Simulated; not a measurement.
# How well the gap of GaP (F-43m) can be computed, part 3 of 3

The study climbs from cheap functionals to G0W0 on GaP (F-43m) and then asks what each convergence step is worth.

Density functionals, hybrids, G0W0, plane waves, PAW. Known limits of the many-body steps: not at the basis limit; no spin-orbit coupling; coarse k mesh.

So far. Step 12 (G0W0, 6×6×6 mesh, 259 empty bands, screening to 200 eV): Against the run with 6×6×6 mesh, 120 empty bands, screening to 120 eV, the gap moves by +0.07 eV. Step 13 (G0W0@PBE, 4×4×4 mesh, 120 empty bands, screening to 120 …): Against the run with 6×6×6 mesh, 120 empty bands, screening to 120 eV, the gap moves by −0.06 eV, while the start moved by −0.02 eV.

In doubt: masses and optical values from hybrid runs of this build are listed as unsure (step 14), which bears on the screening that GW takes from such a start.

## 14. G0W0@HSE06, 6×6×6 mesh, 120 empty bands, screening to 120 eV

The same correction from a different start measures what one shot leaves open.

This step: G0W0 on HSE06, plane waves, PAW.

Input file input.yaml:

```yaml
crystal:
  lattice:
    - [0.0, 2.72525, 2.72525]
    - [2.72525, 0.0, 2.72525]
    - [2.72525, 2.72525, 0.0]
  atoms:
    - { symbol: Ga, position: [0.0, 0.0, 0.0] }
    - { symbol: P, position: [0.25, 0.25, 0.25] }
kpoints:
  mp_grid: { grid: [6, 6, 6] }
hamiltonian:
  xc: hse06
scf:
  occupations: { method: fixed }
gw:
  n_empty_bands: 120
  ecut_chi: 120
  qp_bands: [v2, c2]
  qp_kpoints: band_edges
  screening: { model: contour_deformation }
```

Started as:

```sh
$ dft run input.yaml --threads 3 --pin off --max-ram 64512MiB --backend cuda --events-out ev --progress --plain --runs-dir out --devices 1 --max-vram 24GiB  # rebuilt from the run's record
```

Numbers of over 12 decimals in the logs are rounded to 6 here.

Output:

```text
GPUs: using 1 of 1 available (devices: 1).
[...]
GPU FFT provider: cuFFT
GPU libraries: cuBLAS 13.8.2, cuFFT 12.4.0, cuSOLVER 12.3.4
Crystal: 2 atoms, lattice volume = 40.481 Å³
Basis set: ecut = 420 eV, 749 PW (Γ)
Bands: 13, of which v1, the nominal top of the filled ones, is band 9 counted from 1 (8 counted from 0)
Symmetry: 24 space group operations
[...]
k-points: 16 of 216 (time reversal used)
[...]
1    10      9.9845    -9.0584    -4.0280   -13.1420  0.8011    10.0402    10.0402  root
     1    11     12.0077    -7.3676    -4.3043   -11.6707  0.7916    12.0066    12.0066  root
[...]
12     8      3.7256   -15.9954     2.0106   -13.7785  0.7704     3.5186     3.5192  root
    12     9      3.7256   -15.9954     2.0106   -13.7785  0.7704     3.5186     3.5192  root
    12    10      8.9419    -6.5831    -3.6359   -10.1126  0.8146     8.8355     8.8354  root
    12    11      9.2167    -7.5490    -3.7391   -11.2819  0.8089     9.2105     9.2105  root
[key lines of the parts left out:]
Free energy (F): -4540.599184 eV
Fermi energy:    6.652624 eV
```

Wall time 17 s (1 × NVIDIA H100 80GB HBM3 (shared by 3 runs) with 3 threads of AMD EPYC 7R13 (Zen 3), shared host); peak memory 1.4 GiB; 25 s of CPU time.

Numbers from this step:

| Property | Result |
| --- | --- |
| bands summed | 129 |
| RPA ε∞ on this mesh (eigenvalues) | 8.516, 8.516, 8.516 |
| plane waves in the screening matrix | 113 |
| G0W0 gap on the mesh | 2.415 eV |
| k of the valence top | 0, 0, 0 |
| k of the conduction bottom | 0, -0.5, -0.5 |
| starting gap on the mesh | 2.289 eV |
| least direct G0W0 gap on the computed points | 3.109 eV |

Against the run with 6×6×6 mesh, 120 empty bands, screening to 120 eV on PBE, the gap moves by +0.30 eV, while the start moved by +0.64 eV.

## 15. G0W0@PBE, 6×6×6 mesh, 120 empty bands, screening to 120 eV, plasmon pole

A plasmon pole stands in for the full frequency dependence of the screening; this run shows what that costs in accuracy.

This step: G0W0 on PBE, plane waves, PAW.

Changes to input.yaml since step 14:

```diff
@@ -11,3 +11,3 @@
 hamiltonian:
-  xc: hse06
+  xc: pbe
 scf:
@@ -19,2 +19,2 @@
   qp_kpoints: band_edges
-  screening: { model: contour_deformation }
+  screening: { model: godby_needs }
```

Output:

```text
GPUs: using 1 of 1 available (devices: 1).
[...]
GPU FFT provider: cuFFT
GPU libraries: cuBLAS 13.8.2, cuFFT 12.4.0, cuSOLVER 12.3.4
Crystal: 2 atoms, lattice volume = 40.481 Å³
Basis set: ecut = 420 eV, 749 PW (Γ)
Bands: 13, of which v1, the nominal top of the filled ones, is band 9 counted from 1 (8 counted from 0)
Symmetry: 24 space group operations
[...]
k-points: 16 of 216 (time reversal used)
[...]
1    11     11.5213    -7.5906    -4.4914   -12.3376  0.7872    11.7774    11.7769  root
[...]
12     8      4.4071   -16.0064     2.1733   -13.1652  0.7692     3.7355     3.7391  root
    12     9      4.4071   -16.0064     2.1733   -13.1652  0.7692     3.7355     3.7391  root
    12    10      8.7432    -6.9016    -3.7638   -10.5886  0.8043     8.6665     8.6664  root
    12    11      8.9127    -7.9321    -3.8368   -11.8951  0.7974     9.0390     9.0389  root
[key lines of the parts left out:]
SCF converged after 7 iterations
Free energy (F): -4539.534179 eV
Fermi energy:    7.092276 eV
```

It took 11 s on 1 × NVIDIA H100 80GB HBM3 (shared by 3 runs) with 3 threads; peak memory 1.2 GiB; 18 s of CPU time.

This step gave:

```
bands summed                                 : 129
plasmon-pole fit frequency                   : 24.76 eV
RPA ε∞ on this mesh (eigenvalues)            : 12.17, 12.17, 12.17
plane waves in the screening matrix          : 113
G0W0 gap on the mesh                         : 2.084 eV
k of the valence top                         : 0, 0, 0
k of the conduction bottom                   : 0, -0.5, -0.5
starting gap on the mesh                     : 1.651 eV
least direct G0W0 gap on the computed points : 2.704 eV
```

Against the run with 6×6×6 mesh, 120 empty bands, screening to 120 eV, the gap moves by −0.04 eV.

## 16. G0W0@PBE, 6×6×6 mesh, 120 empty bands, screening to 120 eV, hard PAW files

Other atomic data (hard PAW) test the pseudisation: the cutoff goes from 420 to 1020 eV and the valence electrons from 18 to 26, which opens shells that were frozen.

Changes to input.yaml since step 15:

```diff
@@ -12,2 +12,3 @@
   xc: pbe
+  pseudopotentials: { kind: paw, source: dft }
 scf:
@@ -19,2 +20,2 @@
   qp_kpoints: band_edges
-  screening: { model: godby_needs }
+  screening: { model: contour_deformation }
```

Output:

```text
GPUs: using 1 of 1 available (devices: 1).
[...]
GPU FFT provider: cuFFT
GPU libraries: cuBLAS 13.8.2, cuFFT 12.4.0, cuSOLVER 12.3.4
Crystal: 2 atoms, lattice volume = 40.481 Å³
Basis set: ecut = 1020 eV, 2975 PW (Γ)
Bands: 17, of which v1, the nominal top of the filled ones, is band 13 counted from 1 (12 counted from 0)
Symmetry: 24 space group operations
[...]
k-points: 16 of 216 (time reversal used)
[...]
1    15     12.3060    -7.5873    -4.5153   -12.3346  0.7654    12.5390    12.5381  root
[...]
12    12      5.1900   -16.0062     2.2168   -13.1678  0.7420     4.5608     4.5684  root
    12    13      5.1900   -16.0062     2.2168   -13.1678  0.7420     4.5608     4.5684  root
    12    14      9.5260    -6.9059    -3.7290   -10.5923  0.7929     9.4835     9.4835  root
    12    15      9.6969    -7.9256    -3.8441   -11.8940  0.7852     9.8213     9.8211  root
[key lines of the parts left out:]
SCF converged after 7 iterations
Free energy (F): -9170.519982 eV
Fermi energy:    7.874222 eV
```

Run time: 32 s. Hardware: 1 × NVIDIA H100 80GB HBM3 (shared by 3 runs) with 3 threads; peak memory 1.2 GiB; 45 s of CPU time.

Numbers from this step:

- bands summed: 133
- RPA ε∞ on this mesh (eigenvalues): 12.15, 12.15, 12.15
- plane waves in the screening matrix: 113
- G0W0 gap on the mesh: 2.112 eV
- k of the valence top: 0, 0, 0
- k of the conduction bottom: 0, -0.5, -0.5
- starting gap on the mesh: 1.652 eV
- least direct G0W0 gap on the computed points: 2.667 eV

Against the run with 6×6×6 mesh, 120 empty bands, screening to 120 eV, the gap moves by −0.007 eV.

## 17. G0W0@LDA, 6×6×6 mesh, 120 empty bands, screening to 120 eV

This step: G0W0 on LDA, plane waves, PAW.

Changes to input.yaml since step 16:

```diff
@@ -11,4 +11,3 @@
 hamiltonian:
-  xc: pbe
-  pseudopotentials: { kind: paw, source: dft }
+  xc: lda
 scf:
```

Output:

```text
GPUs: using 1 of 1 available (devices: 1).
[...]
GPU FFT provider: cuFFT
GPU libraries: cuBLAS 13.8.2, cuFFT 12.4.0, cuSOLVER 12.3.4
Crystal: 2 atoms, lattice volume = 40.481 Å³
Basis set: ecut = 420 eV, 749 PW (Γ)
Bands: 13, of which v1, the nominal top of the filled ones, is band 9 counted from 1 (8 counted from 0)
Symmetry: 24 space group operations
[...]
k-points: 16 of 216 (time reversal used)
[...]
1    11     11.1818    -7.6581    -4.6169   -12.7185  0.7621    11.6289    11.6253  root
[...]
12     8      4.1370   -15.9714     2.1314   -13.4040  0.7393     3.6970     3.7010  root
    12     9      4.1370   -15.9714     2.1314   -13.4040  0.7393     3.6970     3.7010  root
    12    10      8.3393    -6.9520    -3.8068   -10.9927  0.7905     8.5738     8.5731  root
    12    11      8.5213    -7.9372    -3.9197   -12.2209  0.7830     8.8869     8.8853  root
[key lines of the parts left out:]
SCF converged after 6 iterations
Free energy (F): -4433.738545 eV
Fermi energy:    6.848016 eV
```

Wall time 10 s (1 × NVIDIA H100 80GB HBM3 (shared by 3 runs) with 3 threads); peak memory 1.1 GiB.

This step gave:

```
bands summed                                 : 129
RPA ε∞ on this mesh (eigenvalues)            : 13.61, 13.61, 13.61
plane waves in the screening matrix          : 113
G0W0 gap on the mesh                         : 2.078 eV
k of the valence top                         : 0, 0, 0
k of the conduction bottom                   : 0, -0.5, -0.5
starting gap on the mesh                     : 1.491 eV
least direct G0W0 gap on the computed points : 2.590 eV
```

Against the run with 6×6×6 mesh, 120 empty bands, screening to 120 eV on HSE06, the gap moves by −0.34 eV, while the start moved by −0.80 eV.

## 18. The ladder

Times are wall times on 1 × NVIDIA H100 80GB HBM3 (shared by 3 runs) with 3 threads of AMD EPYC 7R13 (Zen 3), shared host, good to a factor of about two. G0W0 rows are gaps on the mesh, lowered by the amount that the mesh misses the start's edges, a rough step that assumes the same correction there.

```csv
level,gap (eV),least direct gap (eV),time
PBE,1.60,1.83,2.4 s
LDA,1.45,1.61,3 s
PBE+SOC,1.58,1.80,6.7 s
r2SCAN,1.86,2.37,3.2 s
HSE06,2.26,2.80,14 s
PBE0,2.93,3.45,14 s
DDH-PBE0,2.10,2.43,14 s
G0W0@PBE (42 empty bands),1.91,-,9.7 s
G0W0@PBE (120 empty bands),2.07,-,7.8 s
G0W0@PBE (259 empty bands),2.14,-,12 s
"G0W0@PBE (120 empty bands, 4×4×4)",2.03,-,5.6 s
G0W0@HSE06 (120 empty bands),2.39,-,17 s
"G0W0@PBE (120 empty bands, plasmon pole)",2.04,-,11 s
"G0W0@PBE (120 empty bands, hard PAW)",2.06,-,32 s
G0W0@LDA (120 empty bands),2.03,-,10 s
```

## 19. Adding up the best estimate

```csv
term,eV,running total (eV)
"G0W0 on the mesh, top rung",2.187,2.187
"to the limit, by a line in one over the bands through the two top rungs",+0.063,2.250
band edges off the mesh,−0.048,2.202
"spin-orbit change, from PBE",−0.028,2.174
```

Changes that are not added in, each against a run with equal bands and cutoff:

```csv
change,eV
the coarser 4×4×4 mesh (change of the correction alone),−0.04
start HSE06,+0.30
plasmon pole in place of full frequency,−0.04
hard PAW files,−0.01
start LDA,−0.04
```

## 20. Outcome

| Item | Value |
| --- | --- |
| PBE gap | 1.60 eV, indirect |
| HSE06 | 2.26 eV |
| PBE0 | 2.93 eV |
| DDH-PBE0 | 2.10 eV |
| G0W0, top rung on the mesh | 2.19 eV |
| best estimate, G0W0@PBE with spin-orbit change | 2.17 eV |
| GW settings of the top rung | 6×6×6 mesh, 259 empty bands, screening to 200 eV |
| known limits | one-shot GW, static lattice |

What this shows: The best estimate for G0W0@PBE is 2.17 eV, indirect by PBE+SOC, against 1.58 eV at the start (both with spin-orbit coupling). The pair of rungs below gives a limit −0.02 eV away. The term for edges off the mesh assumes that the correction there equals that on the mesh, which is rough. Of the changes left open the largest, +0.30 eV, comes from starting at HSE06. Among the functionals HSE06 comes nearest: +0.06 eV from the estimate without its spin-orbit term (2.20 eV). DDH-PBE0 is about as near. That ranking leans on the start chosen for G0W0. The RPA ε∞ on the GW mesh averages 12.2 against 10.4 from perturbation theory, which takes a denser mesh of its own: the GW mesh overstates the screening, which tends to leave the correction low. All runs took 3.1 min, 57 % of it in G0W0. Against experiment, by the best estimate: the gap of 2.17 eV lies −0.08 eV from the measured 2.25 ± 0.04 eV (indirect, 300 K, on Si, 2020). The calculation has static nuclei and no excitons; a measured gap holds zero-point and thermal motion, which mostly lowers it.

[Paths, hosts, dates, memory and timing lines, banners, echoed tables and standing remarks are left out of the program output.]

[Logs are printed without paths, hosts, clocks, repeated set-up lines and the standing remarks that a program may print on its own settings, such as how far it seeks lower states.]

[Runs of the session that timed out or met a known fault of the program may be left out.]

[Cells called generated may have been cut or substituted from an entry of the Crystallography Open Database or the Materials Project.]

[Hosts, paths, dates, database ids (printed as entryN), source tags and the programs' standing remarks are cut or masked in the printed files.]
